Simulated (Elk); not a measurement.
# RbMnF3: moments or none, part 2 of 2

Aim: find out whether RbMnF3 carries moments when they start parallel, and what they gain.

Elk 11.2.3 (patched build); PBE; all-electron APW+lo, Dirac cores, scalar-relativistic bands.

So far. Step 2 (Run 1 (ferro +)): After 17 cycles the largest moment stands at 4.48 μB.

## (3) Start 2: no spin polarisation

A run without seeds gives the energy of the state without moments.

elk.in reads:

```
tasks
  0

xctype
  20

rgkmax
  7.0

nempty
  14

swidth
  0.005

epsengy
  1e-05

maxscl
  100

lmaxi
  3

sppath
  './'

avec
  7.99821317471 0.00000000000 0.00000000000
  0.00000000000 7.99821317471 0.00000000000
  0.00000000000 0.00000000000 7.99821317471

atoms
  3
  'Rb.in'
  1
  0.0000000000 0.0000000000 0.0000000000   0.000000 0.000000 0.000000
  'Mn.in'
  1
  0.5000000000 0.5000000000 0.5000000000   0.000000 0.000000 0.000000
  'F.in'
  3
  0.5000000000 0.0000000000 0.5000000000   0.000000 0.000000 0.000000
  0.5000000000 0.5000000000 0.0000000000   0.000000 0.000000 0.000000
  0.0000000000 0.5000000000 0.5000000000   0.000000 0.000000 0.000000

ngridk
  6 6 6
```

Run with:

```bash
$ OMP_NUM_THREADS=2 elk
```

Numbers of over 12 decimals in the logs are rounded to 6 here.

The program printed:

```text
┌─────────────────────────┐
│ Elk code version 11.2.3 │
└─────────────────────────┘

All units are atomic (Hartree, Bohr, etc.)

┌─────────────────────────────────────────────────┐
│ Ground-state run starting from atomic densities │
└─────────────────────────────────────────────────┘

Lattice vectors :
   7.998213175       0.000000000       0.000000000
   0.000000000       7.998213175       0.000000000
   0.000000000       0.000000000       7.998213175

Species : 1 (Rb)
 parameters loaded from : Rb.in
 name : rubidium
 nuclear charge    :   -37.00000000
 electronic charge :    37.00000000
 atomic mass :    155798.2686
 muffin-tin radius :    2.600000000
 number of radial points in muffin-tin :   1193
 inner part over the whole radius :   0.9947532429E-02
 number on inner part of muffin-tin    :    847
 approximate nuclear radius :   0.7999050501E-04
 number of mesh points to nuclear radius :    413
 atomic positions (lattice), magnetic fields (Cartesian) :
  1 :   0.00000000  0.00000000  0.00000000    0.00000000  0.00000000  0.00000000

Species : 2 (Mn)
 parameters loaded from : Mn.in
 name : manganese
 nuclear charge    :   -25.00000000
 electronic charge :    25.00000000
 atomic mass :    100145.9370
 muffin-tin radius :    2.154058139
 number of radial points in muffin-tin :    993
 inner part over the whole radius :   0.9960543179E-02
 number on inner part of muffin-tin    :    698
 approximate nuclear radius :   0.7074591925E-04
 number of mesh points to nuclear radius :    332
 atomic positions (lattice), magnetic fields (Cartesian) :
  1 :   0.50000000  0.50000000  0.50000000    0.00000000  0.00000000  0.00000000

Species : 3 (F)
 parameters loaded from : F.in
 name : fluorine
 nuclear charge    :   -9.000000000
 electronic charge :    9.000000000
 atomic mass :    34631.97045
 muffin-tin radius :    1.795048449
 number of radial points in muffin-tin :    593
 inner part over the whole radius :   0.9785268453E-02
 number on inner part of muffin-tin    :    408
 approximate nuclear radius :   0.5278478738E-04
 number of mesh points to nuclear radius :    176
 atomic positions (lattice), magnetic fields (Cartesian) :
  1 :   0.50000000  0.00000000  0.50000000    0.00000000  0.00000000  0.00000000
  2 :   0.50000000  0.50000000  0.00000000    0.00000000  0.00000000  0.00000000
  3 :   0.00000000  0.50000000  0.50000000    0.00000000  0.00000000  0.00000000

Total number of atoms per unit cell :    5
Total muffin-tin volume :    188.1720469
 ratio of muffin-tin to unit cell volume :   0.3677699017

Spin treatment :
 spin-unpolarised

Number of Bravais lattice symmetries :   48
Number of crystal symmetries         :   48
Crystal has inversion symmetry
Real symmetric eigensolver will be used

k-point grid :      6     6     6
k-point offset :    0.000000000       0.000000000       0.000000000
k-point set is reduced with full crystal symmetry group
Total number of k-points :       20

Muffin-tin radius times maximum |G+k| :    7.000000000
 using average radius
Maximum |G+k| for APW functions       :    3.451947685
Maximum (1/2)|G+k|²                   :    5.957971411
Maximum |G| for potential and density :    12.00000000
Constant for pseudocharge density :    8
 order of it for each species :   15  15  15
 order of it for pair densities of each species (exact exchange by exxq0 0: 15) :   15  11   6
Radial integration step length :    1

G-vector grid sizes :     32    32    32
Number of G-vectors :    14939

Maximum angular momentum used for
 APW functions            :    8
 outer part of muffin-tin :    6
 inner part of muffin-tin :    3

Number of empty states         :     70
Total number of valence states :     93
Total number of core states    :     44

Third-order local-orbitals added for an l without core states : T
Total number of local-orbitals :     64

Exchange-correlation functional :     20     0     0
 Perdew-Burke-Ernzerhof, Phys. Rev. Lett. 77, 3865 (1996)
 gradient requirement :    1
 generalised gradient approximation (GGA)

Smearing type :    3
 Fermi-Dirac
Smearing width :   0.5000000000E-02
Effective electronic temperature (K) :    1578.875124

Mixing type :    3
 Broyden mixing, J. Phys. A: Math. Gen. 17, L317 (1984)

Kohn-Sham potential initialised from atomic data

┌──────────────────────────────┐
│ Self-consistent loop started │
└──────────────────────────────┘

┌─────────────────┐
│ Loop number : 1 │
└─────────────────┘

Energies :
 Fermi                       :     0.16844132920687E-01
 sum of occupied eigenvalues :     -2584.6122589100
 electron kinetic            :      4541.4255847210
 core electron kinetic       :      4306.6252551609
 Coulomb                     :     -8797.1670736564
 Coulomb potential           :     -6874.7684560260
 nuclear-nuclear             :     -588.07560592051
 electron-nuclear            :     -9557.1764752597
 Hartree                     :      1348.0850075238
 Madelung                    :     -5359.7828456435
 xc potential                :     -251.26938760510
 exchange                    :     -180.91601356225
 correlation                 :     -3.874776
 electron entropic           :    -0.17424738690507E-01
 total energy                :     -4440.5497028786

Density of states at Fermi energy :    223.2150606
 (states/Hartree/unit cell)

Estimated indirect band gap :   0.6870054211E-03
 from k-point 3 to k-point 18
Estimated direct band gap   :   0.2726257757E-02
 at k-point 18

Charges :
 core                        :    44.00000000
 valence                     :    45.00000000
 interstitial                :    4.264258786
 muffin-tins (core leakage)
  species : 1 (Rb)
   atom 1                    :    35.31233217     (  0.9356417706E-04)
  species : 2 (Mn)
   atom 1                    :    22.96158145     ( -0.2184233203E-06)
  species : 3 (F)
   atom 1                    :    8.820609199     ( -0.2864504869E-06)
   atom 2                    :    8.820609199     ( -0.2864504869E-06)
   atom 3                    :    8.820609199     ( -0.2864504869E-06)
 total in muffin-tins        :    84.73574121
 total calculated charge     :    88.99955523
 total charge                :    89.00000000
 error                       :   0.4447747188E-03

[... earlier loops left out ...]

┌──────────────────┐
│ Loop number : 16 │
└──────────────────┘

Energies :
 Fermi                       :     0.153411
 sum of occupied eigenvalues :     -2573.2577566765
 electron kinetic            :      4538.5009236812
 core electron kinetic       :      4305.9854865771
 Coulomb                     :     -8794.0420017849
 Coulomb potential           :     -6872.3908247029
 nuclear-nuclear             :     -588.07560592051
 electron-nuclear            :     -9553.1225009067
 Hartree                     :      1347.1561050424
 Madelung                    :     -5357.8465894334
 xc potential                :     -239.36785565474
 exchange                    :     -180.48718942723
 correlation                 :     -3.875281
 electron entropic           :    -0.15531548585199E-01
 total energy                :     -4439.9190800062

Density of states at Fermi energy :    196.9279249
 (states/Hartree/unit cell)

Estimated indirect band gap :   0.2896165501E-02
 from k-point 17 to k-point 18
Estimated direct band gap   :   0.3144904450E-02
 at k-point 18

Charges :
 core                        :    44.00000000
 valence                     :    45.00000000
 interstitial                :    4.522577013
 muffin-tins (core leakage)
  species : 1 (Rb)
   atom 1                    :    35.42333913     (  0.9309389745E-04)
  species : 2 (Mn)
   atom 1                    :    23.10583014     ( -0.2184218157E-06)
  species : 3 (F)
   atom 1                    :    8.649417907     ( -0.2864341684E-06)
   atom 2                    :    8.649417907     ( -0.2864341684E-06)
   atom 3                    :    8.649417907     ( -0.2864341684E-06)
 total in muffin-tins        :    84.47742299
 total calculated charge     :    88.99956944
 total charge                :    89.00000000
 error                       :   0.4305642651E-03

┌──────────────────────────────┐
│ Self-consistent loop stopped │
└──────────────────────────────┘

Wrote STATE.OUT
```

Wall time 19 s (2 threads of Intel Xeon Platinum 8488C (Sapphire Rapids), shared host); peak memory 0.12 GiB; 34 s of CPU time.

This step gave:

```
density of states at the Fermi level : 7.237 states/eV/cell
final state                          : non-magnetic (no spin polarisation)
```

It lies 2732 meV a seeded atom over the first start.

## (4) Energies of the orders

These are free energies at a smearing of 0.136 eV, so its entropy term is in the differences. They are divided by the number of seeded atoms, so that cells of unlike size compare.

Orders:

| start | final state | typed order kept | energy over the lowest (meV a seeded atom) | largest sphere moment (μB) | net moment (μB a primitive cell) | DOS at the Fermi level (states/eV a primitive cell) | mesh matched | CPU time (s) |
| --- | --- | --- | --- | --- | --- | --- | --- | --- |
| ferro + | ferromagnetic | yes | 0 | 4.48 | 4.999 | 0.007464 | yes | 1512 |
| no spin polarisation | non-magnetic | - | 2732 | 0 | 0 | 7.237 | yes | 34.38 |

## (5) Outcome

| Property | Result |
| --- | --- |
| lower run | with moments |
| largest site moment | 4.48 μB |
| energy gained by spin polarisation | 2732 meV a seeded atom |

The crystal holds moments, up to 4.48 μB, and gains 2732 meV a seeded atom by them. No antiferromagnetic order was tried, so the session says nothing on how the moments order. With a GGA and lmaxo under 10 this build's totals carry angular errors that reach some ten meV an atom in oxides, so smaller differences are in doubt.

[Logs and program files are shortened in this print: banners, set-up blocks, solver, clock and traceback lines can be left out without a mark of their own.]

[Logs are printed without paths, hosts, clocks, repeated set-up lines and the standing remarks that a program may print on its own settings, such as how far it seeks lower states.]

[Hosts, paths, dates, database ids (printed as entryN), source tags and the programs' standing remarks are cut or masked in the printed files.]

[Where a cell is said to come from a database of computed structures, the database is the Materials Project.]
